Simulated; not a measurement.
# A hole started on one O atom in B2O3 (Cmc2_1), part 3 of 3

Question: is an added hole in B2O3 (Cmc2_1) a free carrier or a small polaron? The trial puts it on one O atom. The model is a cell of 80 host atoms; several levels of theory are compared, with their cost.

Plane-wave PAW DFT, PBEsol+U; relaxation of all atoms of a supercell at fixed charge in a uniform background; PAW set soft_1.

So far. Step 5 (Placing the level against the band edges): Counted from the neutral cell, this state lies 1.08 eV below a free hole at the valence top. Step 6 (Koopmans check): All above the valence top and corrected for the images. The level at charge +1 misses the vertical level by 0.46 eV, less than the image corrections that enter it (-0.77 eV on the one-particle level, 0.06 eV on the vertical one), so the test is rough.

### 7. Relaxing again with PBEsol+U (1 eV)

U goes from 8.0 to 1.0 eV, from the same distorted start, to see how the trapping follows it. The final points of this step sample one point at (¼, ¼, ¼), those of the first the zone centre alone.

qp1_M1_trap.U1relax/input.yaml reads:

```yaml
crystal:
  lattice:
    - [7.82436686, -4.62351441, 0.0]
    - [7.82436686, 4.62351441, 0.0]
    - [0.0, 0.0, 8.26785375]
  atoms:
    - { symbol: B, position: [0.003135, 0.161969, 0.283844] }
    - { symbol: B, position: [0.496865, 0.338031, 0.033844] }
[... 6 atom lines left out ...]
    - { symbol: O, position: [0.330163, 0.460475, 0.459306] }
[... 2 atom lines left out ...]
    - { symbol: B, position: [0.474125, 0.330864, 0.540012] }
[... 35 atom lines left out ...]
    - { symbol: O, position: [0.539525, 0.169837, 0.459306] }
    - { symbol: O, position: [0.830163, 0.460475, 0.459306] }
[... 6 atom lines left out ...]
    - { symbol: O, position: [0.622449, 0.377551, 0.500002], spin: 1.0 }
[... 16 atom lines left out ...]
    - { symbol: B, position: [0.669136, 0.525875, 0.540012] }
[... 6 atom lines left out ...]
    - { symbol: O, position: [0.669837, 0.539525, 0.709306] }
  host:
    repeats: [2, 2, 2]
    atoms:
      - { symbol: B, position: [0.00627, 0.323938, 0.567688] }
      - { symbol: B, position: [0.99373, 0.676062, 0.067688] }
      # ... 8 more atoms of the perfect host
total_charge: 1
basis:
  ecutwfc: 420
  xc_grid: 2
hamiltonian:
  xc: pbesol
  hubbard:
    sites: [{ species: O, l: p, u_eff: 1.0 }]
    projectors: ortho-atomic
  pseudopotentials: { kind: paw, paw: { folder: soft_1 }, xc_functional: pbe }
kpoints:
  mp_grid: { grid: [1, 1, 1] }
magnetization:
  spin_polarized: true
  initial_magnetization: 1
  spin_locking: { lock_magnetization: hard }
scf:
  occupations: { method: fixed }
  max_iter: 80
output:
  forces: true
  charged_corrections:
    epsilon: [3.12, 2.97, 3.02]
    static_epsilon: [6.34, 6.26, 6.28]
    defect_position: [0.622449, 0.377551, 0.500002]
relax:
  f_tol: 0.02
  max_steps: 60
  random_displacement: { amplitude: 0.02, seed: 7913 }
checkpoint:
  write: "../qp1_M1_trap.U1relax.run"
  compress: false
  write_wavefunctions: true
  write_every: 100000
```

Started as:

```console
dft run input.yaml --threads 4 --pin off --max-ram 9420MiB --backend cpu --events-out ev --progress --plain --runs-dir out
```

Run time: 1.9 min. Hardware: 4 threads of Arm Neoverse V1, shared host; peak memory 1.2 GiB.

The relaxation took 9 steps and gained 1.66 eV from the distorted start.

From the single point at the end of this step. The sizes of the moments in the atoms' spheres add to about 0.7 μB, shared by more than 30 atoms in effect: the carrier has spread out.

No level is given here: the program refused to align this charged cell with the host.

### 8. Relaxing again with PBEsol

The relaxed structure is now handed to a plain semilocal functional and relaxed again, to see what is left without exact exchange or U. The start is the structure of PBEsol+U (8 eV).

qp1_M1_trap.semirelax/input.yaml reads:

```yaml
crystal:
  checkpoint: "../qp1_M1_trap.U8relax.run"
  host: checkpoint
total_charge: 1
basis:
  ecutwfc: 420
  xc_grid: 2
hamiltonian:
  xc: pbesol
  pseudopotentials: { kind: paw, paw: { folder: soft_1 }, xc_functional: pbe }
kpoints:
  mp_grid: { grid: [1, 1, 1] }
magnetization:
  spin_polarized: true
  initial_magnetization: 1
  spin_locking: { lock_magnetization: hard }
scf:
  occupations: { method: fermi_dirac, width: 0.01 }
  max_iter: 80
output:
  forces: true
  charged_corrections:
    epsilon: [3.12, 2.97, 3.02]
    static_epsilon: [6.34, 6.26, 6.28]
    defect_position: [0.622449, 0.377551, 0.500002]
relax:
  f_tol: 0.02
  max_steps: 60
  escape_saddle: false
checkpoint:
  write: "../qp1_M1_trap.semirelax.run"
  compress: false
  write_wavefunctions: true
  write_every: 100000
```

It took 71 s on 4 threads; peak memory 1.2 GiB.

The relaxation took 7 steps and gained 1.15 eV, a gain that holds the host's own adjustment to the other functional too.

From the single point at the end of this step. The sizes of the moments in the atoms' spheres add to about 0.7 μB, shared by more than 30 atoms in effect: the carrier has spread out.

No level is given here: the program refused to align this charged cell with the host.

### 9. All levels of theory side by side

```
level of theory    atoms                k-points  gap (eV)  atoms that share the moment  localised  energy against the free hole (eV)  Koopmans miss (eV)  time for the trial state
PBEsol+U (8 eV)  relaxed   the zone centre alone     10.73                          1.2        yes                              -1.08                0.46                   4.2 min
PBEsol+U (1 eV)  relaxed  one point at (¼, ¼, ¼)         -                 more than 30         no                                  -                   -                   2.6 min
         PBEsol  relaxed   the zone centre alone         -                 more than 30         no                                  -                   -                      82 s
```

### 10. What came out

| Item | Value |
| --- | --- |
| carrier localised (PBEsol+U (8 eV)) | yes |
| carrier localised (PBEsol+U (1 eV)) | no |
| carrier localised (PBEsol) | no |
| energy of the hole against its band edge (PBEsol+U (8 eV)) | -1.08 eV |

In words: With PBEsol+U (8 eV) the hole is localised, mostly on O56, and lies 1.08 eV below the free carrier: a stable small polaron at this level. Among the unlike neighbours of O56, the distance changes most, or as much as any, to B12, from 1.37 to 1.54 Å (PBEsol+U (8 eV)). The answer hangs on the method: localised after relaxing with PBEsol+U (8 eV), spread with PBEsol+U (1 eV) and PBEsol. Semilocal functionals favour spread carriers, so their answer alone decides nothing. The Koopmans misses (0.46 eV with PBEsol+U (8 eV)) allow no firm verdict on self-interaction, since a miss is smaller than the correction that enters it. The point with the carrier in the undistorted cell ran without the search for lower states. Also tried and left out, since a run failed, ran out of time or is in doubt: PBEsol+U (5 eV). The rows differ in their k-points too, so differences between them mix the functional with the sampling. One trial site was relaxed, so another site or form can lie lower. Keep in mind: sampling at the zone centre alone can move energies of charged and open-shell states by tenths of an eV or more in cells of this size; the images are only 8.3 Å apart; gap and trapping depend on the U chosen (O p 8.0 eV).

[Logs are printed without paths, hosts, clocks, repeated set-up lines and the standing remarks that a program may print on its own settings, such as how far it seeks lower states.]

[Hosts, paths, dates, database ids (printed as entryN), source tags and the programs' standing remarks are cut or masked in the printed files.]

[For some hosts the program warned that the k-mesh of the response run may be too coarse for force constants and the static dielectric constant; such warnings are not shown here.]
